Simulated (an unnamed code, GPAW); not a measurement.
# Optical response of a layer of ZnCl2 (model structure), part 2 of 2

Aim: how much light one layer of ZnCl2 (model structure) absorbs, and at which energies. The structure is a model built here, which may or may not match a known phase. The cell is first relaxed with the unnamed code.

GPAW 26.7.0; DFT, PBE, plane-wave PAW (GPAW data sets), scalar-relativistic, RPA, optical limit.

So far: Set-up; Relaxation.

**3. Ground state**

The self-consistent density comes first; it also tells whether there is a gap, which decides the occupations and the need for a Drude term.

This step: DFT, PBE, plane-wave PAW (GPAW data sets), scalar-relativistic, ground state (GPAW 26.7.0).

The cell differs from the one that the last finished run ended in (c 29.221 → 18.874 Å).

The input, gs.py:

```python
from ase import Atoms
from ase.dft.bandgap import bandgap
from gpaw import GPAW, PW, FermiDirac

atoms = Atoms(['Zn', 'Cl', 'Cl'],
              cell=[[3.601201716900, 0.004654572500, 0.000000000000],
                    [1.792593486400, 3.120863246700, 0.000000000000],
                    [0.000000000000, 0.000000000000, 18.873966840000]],
              scaled_positions=[[0.667170910000, 0.665493020000, 0.500000000000],
                                [0.999993801200, 0.998836060800, 0.572471428900],
                                [0.334348018800, 0.332149979200, 0.427528571100]],
              pbc=[True, True, False])
atoms.calc = GPAW(mode=PW(450), xc='PBE', kpts={'size': (7, 7, 1), 'gamma': True},
                  occupations=FermiDirac(0.05), maxiter=150, txt='gs.txt')
print('energy (eV)', atoms.get_potential_energy())
print('Fermi level (eV)', atoms.calc.get_fermi_level())
print('valence electrons', atoms.calc.get_number_of_electrons())
print('gap (eV)', bandgap(atoms.calc, output=None)[0])
print('direct gap (eV)', bandgap(atoms.calc, direct=True, output=None)[0])
atoms.calc.write('gs.gpw')
```

Started as:

```console
OMP_NUM_THREADS=1 python gs.py
```

Numbers of over 12 decimals in the logs are rounded to 6 here.

Output:

```text
__  _  _
 | _ |_)|_||  |
 |__||  | ||/\| - 26.7.0

Versions:
  Python: 3.12.14
  ASE:    3.29.0
  Numpy:  2.5.5
  Scipy:  1.18.1
  Libxc:  7.0.0

Input parameters:
  mode=PW(ecut=450.000000),
  kpts=MonkhorstPack(size=(7, 7, 1), gamma=True),
  maxiter=150,
  occupations=Occupations(name='fermi-dirac', width=0.05, fixmagmom=False),
  xc=XC(name='PBE')

Diagonalizing LCAO Hamiltonian
Converting LCAO to pw mode

                  Cl

             Zn

       Cl

Atoms  # Å, Bohr magnetons
|   | symbol |        x |        y |         z |    initial magnetic moments |
| 0 |     Zn | 3.595575 | 2.080018 |  9.436983 | ( 0.0000,  0.0000,  0.0000) |
| 1 |     Cl | 5.391686 | 3.121885 | 10.804807 | ( 0.0000,  0.0000,  0.0000) |
| 2 |     Cl | 1.799465 | 1.038151 |  8.069160 | ( 0.0000,  0.0000,  0.0000) |

Unit cell  # Å
| periodic |        x |        y |         z |   lengths |    angles |
|      yes | 3.601202 | 0.004655 |  0.000000 |  3.601205 | 90.000000 |
|      yes | 1.792593 | 3.120863 |  0.000000 |  3.599052 | 90.000000 |
|       no | 0.000000 | 0.000000 | 18.873967 | 18.873967 | 60.053305 |

Number of symmetries: 1
Symmetry operations  # r_c * U_cc + t_c -> r_c
|   | kind |            matrix            |
| 0 |  E   |  1, 0, 0,  0, 1, 0,  0, 0, 1 |

BZ-sampling:
  Number of BZ points: 49
  Number of IBZ points: 25

  Monkhorst-Pack size: [7, 7, 1]
  Monkhorst-Pack shift: [0, 0, 0]

K-points  # in reciprocal-cell coordinates
|     |                                coordinates |     weight |
|   0 | (  0.00000000,   0.00000000,   0.00000000) | 0.02040816 |
|   1 | (  0.00000000,   0.14285714,   0.00000000) | 0.04081633 |
|   2 | (  0.00000000,   0.28571429,   0.00000000) | 0.04081633 |
|   3 | (  0.00000000,   0.42857143,   0.00000000) | 0.04081633 |
|   4 | (  0.14285714,  -0.42857143,   0.00000000) | 0.04081633 |
|   5 | (  0.14285714,  -0.28571429,   0.00000000) | 0.04081633 |
|   6 | (  0.14285714,  -0.14285714,   0.00000000) | 0.04081633 |
|   7 | (  0.14285714,   0.00000000,   0.00000000) | 0.04081633 |
|   8 | (  0.14285714,   0.14285714,   0.00000000) | 0.04081633 |
|   9 | (  0.14285714,   0.28571429,   0.00000000) | 0.04081633 |
| ... |                                            |            |
|  24 | (  0.42857143,   0.42857143,   0.00000000) | 0.04081633 |

Plane wave coefficients: 4649
Cutoff: 450.000000 eV

Spin-components: 1 (collinear spins)
Bands:           17
Projectors:      16
Spin-degeneracy: 2
Datatype:        complex128

Parallelization:
  kpt:    1
  domain: 1
  band:   1

Density:
  Valence electrons: 26.0
  Components: 1
  Grid points: [18 18 96]
  Charge: 0.0  # |e|

Potential:
  Grid points: [18 18 96]

species:
  Zn:
    name:    Zinc
    id:
    Z:       30.0
    valence: 12
    core:    18
    charge:  0.0  # [|e|]
    compensation charges:
      type: gauss
      rc: 0.37  # [Å]
      lmax: 2
    cutoffs:
      filter: 2.14  # [Å]
      core: 2.28  # [Å]
    projectors
    | kind |    occ | energy [eV] | rcut [Å] |
    |   4s |  2.000 |      -5.977 |    1.286 |
    |   4p |  0.000 |      -1.117 |    1.270 |
    |   3d | 10.000 |     -10.142 |    1.180 |
    |    s |        |      21.234 |    1.286 |
    |    p |        |      26.095 |    1.270 |
    |    d |        |      17.070 |    1.180 |

    Using partial waves for Zn as LCAO basis

  Cl:
    name:    Chlorine
    id:
    Z:       17.0
    valence: 7
    core:    10
    charge:  0.0  # [|e|]
    compensation charges:
      type: gauss
      rc: 0.25  # [Å]
      lmax: 2
    cutoffs:
      filter: 1.40  # [Å]
      core: 1.49  # [Å]
    projectors
    | kind |    occ | energy [eV] | rcut [Å] |
    |   3s |  2.000 |     -20.689 |    0.794 |
    |   3p |  5.000 |      -8.594 |    0.794 |
    |    s |        |       6.523 |    0.794 |
    |    p |        |      18.617 |    0.794 |
    |    d |        |       0.000 |    0.794 |

    Using partial waves for Cl as LCAO basis

Reference energy: -73971.225444  # eV

eigensolver:
  PPCG
  Converge bands: occupied
  niter=2

density mixing:
  MSR1-Mixer
  Pratt-step length: 0.05
  Maximum mixing coefficient: 0.75
  Old densities: 10
  SVD Regularization: 0.005
  Good broyden scale: 1.0
  Trust region scale: 1.0
  Backstep threshold: 4.0
  History deletion threshold: 6.0
  Fourier metric: weight=20.0, sigma=0.015

occupation numbers:
  Fermi-Dirac:
    width: 0.0500  # eV

poisson solver:
  ecut: 3600.000000  # eV

xc functional:
  name: PBE with 2 nearest neighbor stencil

convergence criteria:
- Maximum [total energy] change in last 3 cyles: 0.0005 eV / valence electron
- Maximum integral of absolute [dens]ity change: 0.0001 electrons / valence electron
- Maximum integral of absolute [eigenst]ate change: 4e-08 eV^2 / valence electron
maximum number of iterations: 150

SCF iterations
|iter     |      energy | eigst |  dens |
|iter:   1||   -8.493092 | -0.00 |       |
|iter:   2||   -8.397003 | -1.20 | -1.25 |
|iter:   3||   -8.027716 | -0.90 | -1.29 |
|iter:   4||   -8.021616 | -1.59 | -1.80 |
|iter:   5||   -8.022659c| -3.15 | -2.27 |
|iter:   6||   -8.022679c| -4.04 | -3.13 |
|iter:   7||   -8.022689c| -4.67 | -3.69 |
|iter:   8||   -8.022690c| -5.58 | -4.10c|
|iter:   9||   -8.022690c| -6.34 | -5.02c|
|iter:  10||   -8.022690c| -6.93 | -5.27c|
|iter:  11||   -8.022690c| -8.14c| -5.80c|

Converged in 11 steps
Energy contributions relative to reference atoms: (reference = -73971.225444)

Energy contributions:
  Kinetic:          16.780091
  Coulomb:         -14.553951
  Zero:             -0.016793
  External:          0.000000
  Xc:              -10.232037
  Entropy:          -0.000000
  Spinorbit:         0.000000
  ----------------------------
  Free energy:      -8.022690
  Extrapolated:     -8.022690

dipole moment: (20.573441, 11.860488, 0.000021)  # |e|*Ang

Fermi level: -2.472
Eigenvalues  # (at kpt = [0.000, 0.000, 0.000])
| band index |      eig [eV] | occ [0-2] |
|          0 |       -19.138 |     2.000 |
|        ... |               |           |
|          5 |        -9.575 |     2.000 |
|          6 |        -9.575 |     2.000 |
|          7 |        -8.063 |     2.000 |
|          8 |        -5.787 |     2.000 |
|          9 |        -5.509 |     2.000 |
|         10 |        -5.506 |     2.000 |
|         11 |        -5.100 |     2.000 |
|         12 |        -5.094 |     2.000 |
|         13 |        -0.617 |     0.000 |
|         14 |         1.445 |     0.000 |
|         15 |         2.496 |     0.000 |
|         16 |         2.560 |     0.000 |

Gap: 4.468 eV
Transition (v -> c):
  (s=0, k=7, n=12, [0.14, 0.00, 0.00]) -> (s=0, k=0, n=13, [0.00, 0.00, 0.00])
Direct/indirect transitions are different
Direct gap: 4.477 eV
Transition at: (s=0, k=0, n=12, [0.00, 0.00, 0.00])
vacuum-level: 2.801  # V

--- standard output ---
energy (eV) -8.022690
Fermi level (eV) -2.472015
valence electrons 26.0
gap (eV) 4.467694
direct gap (eV) 4.476831
```

Numbers from this step:

* energy: -8.023 eV
* Fermi energy: -2.472 eV
* gap on the k-mesh: 4.468 eV
* direct gap on the mesh: 4.477 eV
* electrons: 26

There is a gap, 4.47 eV on this mesh (points off the mesh can give less), so no carriers' term is needed.

**4. Coarser mesh, 9×9×1**

The spectrum is a sum over the zone, so the mesh is the first thing to converge.

This step: DFT, PBE, plane-wave PAW (GPAW data sets), scalar-relativistic, bands at fixed density (GPAW 26.7.0).

The input, nscf.py:

```python
from ase.dft.bandgap import bandgap
from gpaw import GPAW, FermiDirac

calc = GPAW('gs.gpw').fixed_density(kpts={'size': (9, 9, 1), 'gamma': True}, nbands=56, convergence={'bands': 50},
                                    occupations=FermiDirac(0.001), txt='nscf.txt')
print('gap (eV)', bandgap(calc, output=None)[0])
print('direct gap (eV)', bandgap(calc, direct=True, output=None)[0])
print('top band over the Fermi level (eV)', min(calc.get_eigenvalues(kpt=k)[49] for k in range(len(calc.get_ibz_k_points()))) - calc.get_fermi_level())
calc.write('full.gpw', mode='all')
```

Started as:

```console
OMP_NUM_THREADS=1 python nscf.py
```

Output:

```text
Diagonalizing LCAO Hamiltonian
Converting LCAO to pw mode
convergence criteria:
- Maximum integral of absolute [eigenst]ate change: 4e-08 eV^2 / valence electron
maximum number of iterations: 150

SCF iterations
|iter     |      energy | eigst |  dens |
|iter:   1||             | +3.69 |       |
|iter:   2||             | +2.44 |       |
|iter:   3||             | +1.99 |       |
|iter:   4||             | +1.33 |       |
|iter:   5||             | +0.81 |       |
|iter:   6||             | +0.01 |       |
|iter:   7||             | -0.58 |       |
|iter:   8||             | -1.34 |       |
|iter:   9||             | -1.92 |       |
|iter:  10||             | -2.61 |       |
|iter:  11||             | -3.13 |       |
|iter:  12||             | -3.74 |       |
|iter:  13||             | -4.15 |       |
|iter:  14||             | -4.64 |       |
|iter:  15||             | -4.99 |       |
|iter:  16||             | -5.54 |       |
|iter:  17||             | -5.87 |       |
|iter:  18||             | -6.48 |       |
|iter:  19||             | -6.85 |       |
|iter:  20||             | -7.37 |       |
|iter:  21||             | -7.79c|       |
SCF steps: 21
  __  _  _
 | _ |_)|_||  |
 |__||  | ||/\| - 26.7.0

Versions:
  Python: 3.12.14
  ASE:    3.29.0
  Numpy:  2.5.5
  Scipy:  1.18.1
  Libxc:  7.0.0

Input parameters:
  mode=PW(ecut=450.000000),
  convergence={'bands': 50},
  gpts=array([18, 18, 96]),
  kpts=MonkhorstPack(size=(9, 9, 1), gamma=True),
  maxiter=150,
  nbands=56,
  occupations=Occupations(name='fermi-dirac', width=0.001, fixmagmom=False),
  parallel={},
  xc=XC(name='PBE')

--- standard output ---
gap (eV) 4.466655
direct gap (eV) 4.476831
top band over the Fermi level (eV) 18.517422
```

This step gave:

| Property | Result |
| --- | --- |
| gap on the k-mesh | 4.467 eV |

**5. Dielectric function on the coarser mesh, 9×9×1**

Transitions between filled and empty bands, summed over the zone, give the optical response, so mesh, band count and broadening shape it.

This step: DFT, PBE, plane-wave PAW (GPAW data sets), scalar-relativistic, RPA, optical limit (GPAW 26.7.0).

The input, df.py:

```python
from gpaw.response.df import DielectricFunction

df = DielectricFunction('full.gpw', frequencies={'type': 'nonlinear', 'domega0': 0.03, 'omega2': 8},
                        ecut=50,
                        eta=0.1,
                        nbands=50,
                        truncation='2D',
                        txt='df.txt')
for direction in ['x']:
    df.get_polarizability(xc='RPA', direction=direction, filename=f'df_{direction}.csv')
```

Started as:

```console
OMP_NUM_THREADS=1 python df.py
```

Output:

```text
Using integrator: PointIntegrator
NonLinearFrequencyDescriptor(from 0.000 to 37.517 eV, 426 points)
Nonperiodic BCs:  [False False  True]
Using integrator: PointIntegrator
NonLinearFrequencyDescriptor(from 0.000 to 37.517 eV, 426 points)
Nonperiodic BCs:  [False False  True]

Calculating chi0 body with:
    Ground state adapter containing:
    Number of spins: 1
    Number of kpoints: 81
    Number of irreducible kpoints: 41
    Number of completely occupied states: 13
    Number of partially occupied states: 13

    Linear response parametrization:
    q_c: [0.0, 0.0, 0.0]
    Number of frequency points: 426
    Planewave cutoff: 50.0
    Number of bands: 50
    Number of planewaves: 165
    Broadening (eta): 0.1

Integrating chi0 body.

Symmetries of q_c:
    Direct symmetries (Uq -> q): 1
    Indirect symmetries (TUq -> q): 1
In total 2 allowed symmetries.

41 groups of equivalent kpoints. 49.382716% reduction.

Integral kind: spectral function

Calculating chi0 optical extensions with:
    Ground state adapter containing:
    Number of spins: 1
    Number of kpoints: 81
    Number of irreducible kpoints: 41
    Number of completely occupied states: 13
    Number of partially occupied states: 13

    Linear response parametrization:
    Number of frequency points: 426
    Planewave cutoff: 50.0
    Number of bands: 50
    Number of planewaves: 165
    Broadening (eta): 0.1
Integrating chi0 head and wings.

Symmetries of q_c:
    Direct symmetries (Uq -> q): 1
    Indirect symmetries (TUq -> q): 1
In total 2 allowed symmetries.

41 groups of equivalent kpoints. 49.382716% reduction.

Integral kind: spectral function wings
```

Numbers from this step:

```
static polarisability along x : 1.172 Å
```

Some rows of df_x.csv (energy; Re and Im without local fields; Re and Im with them):

```text
0.000000, 1.408655, -0.000000, 1.171839, 0.000000
0.460735, 1.413456, 0.002095, 1.175777, 0.001719
0.943989, 1.429102, 0.004419, 1.188617, 0.003628
1.451455, 1.458304, 0.007172, 1.212607, 0.005896
1.984998, 1.505534, 0.010691, 1.251483, 0.008811
2.546682, 1.578583, 0.015637, 1.311810, 0.012943
3.138794, 1.692469, 0.023558, 1.406409, 0.019647
3.763875, 1.882046, 0.039380, 1.565674, 0.033369
4.424758, 2.274563, 0.098594, 1.905324, 0.087652
5.124608, 2.689374, 0.497635, 2.198377, 0.469397
5.866977, 2.551635, 0.908497, 1.839131, 0.776523
6.655862, 1.821680, 2.371230, 1.453878, 1.892969
7.495775, 1.104931, 4.526692, 1.293787, 3.473433
8.391833, -0.783069, 1.329416, -1.082263, 1.202973
9.349861, -0.115085, 2.238318, -0.185271, 1.620255
10.376517, -0.526404, 2.414180, -0.046390, 1.710744
11.479449, -1.008595, 1.774699, -0.300551, 1.310432
12.667487, -0.966930, 1.099007, -0.552449, 0.984220
13.950874, -0.690156, 0.638762, -0.543976, 0.547432
15.341572, -0.777108, 0.590156, -0.444893, 0.500985
16.853625, -0.606762, 0.512180, -0.306729, 0.427175
```

The absorbance of the free sheet, E ∥ x has structure finer than the step of the table below, so its rows give means over 0.5 eV, whole bins alone (the curve runs from 0 to 18.5 eV). Peaks (eV: height): 6.33: 9.88, 6.99: 10.7, 7.55: 14.2, 8.03: 14.4, 9.28: 9.48, 10.31: 10.2, 11.33: 9.14.

Sum at mesh points, not converged in k; values under the direct gap are tails of Lorentzian lines. Table of absorbance of the free sheet, E ∥ x by photon energy; means over each step:

| photon energy (eV) | absorbance of the free sheet, E ∥ x (%) |
| --- | --- |
| 0.5 | 6.5e-4 |
| 1.0 | 0.00252 |
| 1.5 | 0.00595 |
| 2.0 | 0.0115 |
| 2.5 | 0.0202 |
| 3.0 | 0.0343 |
| 3.5 | 0.0594 |
| 4.0 | 0.114 |
| 4.5 | 0.400 |
| 5.0 | 1.76 |
| 5.5 | 3.96 |
| 6.0 | 4.12 |
| 6.5 | 8.57 |
| 7.0 | 8.53 |
| 7.5 | 11.1 |
| 8.0 | 12.7 |
| 8.5 | 5.57 |
| 9.0 | 6.73 |
| 9.5 | 7.66 |
| 10.0 | 7.45 |
| 10.5 | 9.59 |
| 11.0 | 7.43 |
| 11.5 | 8.82 |
| 12.0 | 7.05 |
| 12.5 | 7.63 |
| 13.0 | 6.96 |
| 13.5 | 7.19 |
| 14.0 | 4.97 |
| 14.5 | 5.95 |
| 15.0 | 4.99 |
| 15.5 | 4.81 |
| 16.0 | 4.11 |
| 16.5 | 3.74 |
| 17.0 | 4.61 |
| 17.5 | 3.83 |
| 18.0 | 3.34 |

The Im polarisability per area, E ∥ x has structure finer than the step of the table below, so its rows give means over 0.5 eV, whole bins alone (the curve runs from 0 to 18.5 eV). Peaks (eV: height): 5.47: 1.45, 6.33: 2.73, 6.99: 2.72, 7.50: 3.47, 8.03: 3.33, 9.22: 1.78, 10.31: 1.73.

Sum at mesh points, not converged in k; values under the direct gap are tails of Lorentzian lines. Table of Im polarisability per area, E ∥ x by photon energy; means over each step:

| photon energy (eV) | Im polarisability per area, E ∥ x (Å) |
| --- | --- |
| 0.5 | 0.00187 |
| 1.0 | 0.00387 |
| 1.5 | 0.00616 |
| 2.0 | 0.00894 |
| 2.5 | 0.0126 |
| 3.0 | 0.0179 |
| 3.5 | 0.0265 |
| 4.0 | 0.0446 |
| 4.5 | 0.138 |
| 5.0 | 0.563 |
| 5.5 | 1.18 |
| 6.0 | 1.13 |
| 6.5 | 2.28 |
| 7.0 | 2.11 |
| 7.5 | 2.64 |
| 8.0 | 2.87 |
| 8.5 | 1.10 |
| 9.0 | 1.26 |
| 9.5 | 1.38 |
| 10.0 | 1.27 |
| 10.5 | 1.59 |
| 11.0 | 1.15 |
| 11.5 | 1.32 |
| 12.0 | 0.995 |
| 12.5 | 1.04 |
| 13.0 | 0.905 |
| 13.5 | 0.904 |
| 14.0 | 0.588 |
| 14.5 | 0.686 |
| 15.0 | 0.552 |
| 15.5 | 0.513 |
| 16.0 | 0.421 |
| 16.5 | 0.370 |
| 17.0 | 0.447 |
| 17.5 | 0.358 |
| 18.0 | 0.302 |

**6. What came out**

| Quantity | Value |
| --- | --- |
| static polarisability along x | 1.17 Å |

At this level (PBE, RPA) the ZnCl2 sheet has a static in-plane polarisability of 1.17 Å and absorbs 0.0 % of green light at normal incidence. On the mesh the gap is 4.47 eV and the least direct gap 4.48 eV. Excitons and phonon-assisted transitions are missing; PBE gaps are as a rule too small, which pulls the onset down and the polarisability up. The curves end at 19 eV, about where the summed bands run out. GPAW gives the polarisability directly, with the Coulomb interaction cut off across the sheet. In this version of GPAW the matrix elements of the optical limit are incomplete, which can lower ε − 1 by up to a tenth where first-row anions or d states rule, and shift it by more in d metals. The sum runs over mesh points 0.22 Å⁻¹ apart with no interpolation, so peaks are partly noise of the mesh and static values carry its error. Besides steps told in other documents, this task had 1 step that ran out of time; those not told in a step above aren't shown.

[Machine, clock and banner lines and Python warnings are left out of the logs.]

[Logs are printed without paths, hosts, clocks, repeated set-up lines and the standing remarks that a program may print on its own settings, such as how far it seeks lower states.]

[Hosts, paths, dates, database ids (printed as entryN), source tags and the programs' standing remarks are cut or masked in the printed files.]
